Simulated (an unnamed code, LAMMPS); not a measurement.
## Liquid (K,Li)2CO3 at 1000 K (186 atoms): a reference run and its variants

Density of this cell: 1.90 g/cm³. The cell holds 186 atoms: 31 C, 93 O, 24 K and 38 Li. Cell: a = 13.884 Å, b = 13.884 Å, c = 13.884 Å, α = 90.0°, β = 90.0°, γ = 90.0°. 24 K+, 38 Li+, 31 CO3 2- placed at random, at 1.9 g/cm³; overlaps pushed apart, then 10 ps at 1400 K with harmonic planar carbonate ions with charges +1 on C and -1 on O; Joung-Cheatham ions (J. Phys. Chem. B 112, 9020 (2008)); charges of ions scaled by 0.8. Snapshot after 20 ps at 1000 K and fixed volume. The starting density is a measured one.

Geometry: as built.

Reference run: Kohn-Sham DFT, PBE, PAW (set soft_2), plane waves (unnamed code), cutoff 420 eV, Γ point, gaussian smearing of 0.05 eV.

* r.m.s. force component: 2.302 eV/Å
* pressure: 4.23 GPa
* gap (highest filled to lowest empty level): 1.542 eV
* SCF cycles: 11
* time: 61 s on 8 threads of Arm Neoverse V1, shared host

**Question.** The same geometry is run again with each of these changes. How far do the results move, and how long does each run take?
- spin polarised
- functional LDA
- cutoff 250 eV
- charge +1 (smearing 0.025 eV, spin polarised)
- support functions low
- functional r2SCAN (500 eV)

Differences are against the plane-wave reference (Kohn-Sham DFT, PBE, PAW (set soft_2), plane waves), whose r.m.s. force component is 2.30 eV/Å. Energies are set beside the reference only for runs with its functional, potentials and electron count. The program adds a Pulay correction for the finite basis to its stress, so pressure follows the cutoff otherwise than in a code without one. Times are for 8 threads of Arm Neoverse V1, shared host. The reference's time includes grids, which some other runs skip.

```csv
run,"Δ force, r.m.s. (meV/Å)",share of r.m.s. force (%),Δ energy (meV/atom),Δ pressure (GPa),Δ gap (eV),cycles,time,host memory (GiB)
reference,-,-,-,-,-,11,61 s,4.5
spin polarised §,0.007,3.0e-4,0,0,0,16,87 s,7.3
functional LDA,309,13.4,-,-4.98,-0.105,12,58 s,4.3
cutoff 250 eV,282,12.3,1109,0.350,0.0166,12,34 s,2.4
"charge +1 (smearing 0.025 eV, spin polarised)",78.1,3.39,-,-,-,49,4.5 min,8.0
support functions low,5.57,0.242,-4.89,-0.0213,0.002,14,3.6 min,8.1
functional r2SCAN (500 eV),228,9.88,-,-2.52,0.431,11,2 min,8.9
```

§ No starting moments were typed, so this run doesn't test for magnetism.

Among the changes of functional, dispersion, potentials or spin set against this reference that can be judged, functional LDA moves the forces most, by 309 meV/Å r.m.s. (13 %). Left aside, for changing more than the model or being in doubt: spin polarised (0.007 meV/Å). Among numerical settings the force difference runs from 5.6 meV/Å (support functions low) to 282 meV/Å (cutoff 250 eV). At 186 atoms the run with support functions low takes roughly 3.5 times the time of plane waves (whose run also made extra analyses, so the like-for-like ratio is larger), in 14 SCF cycles against 11. Differences between support functions and plane waves include what basis error the plane-wave run still has. 

[Logs are printed without paths, hosts, clocks, repeated set-up lines and the standing remarks that a program may print on its own settings, such as how far it seeks lower states.]

[Hosts, paths, dates, database ids (printed as entryN), source tags and the programs' standing remarks are cut or masked in the printed files.]
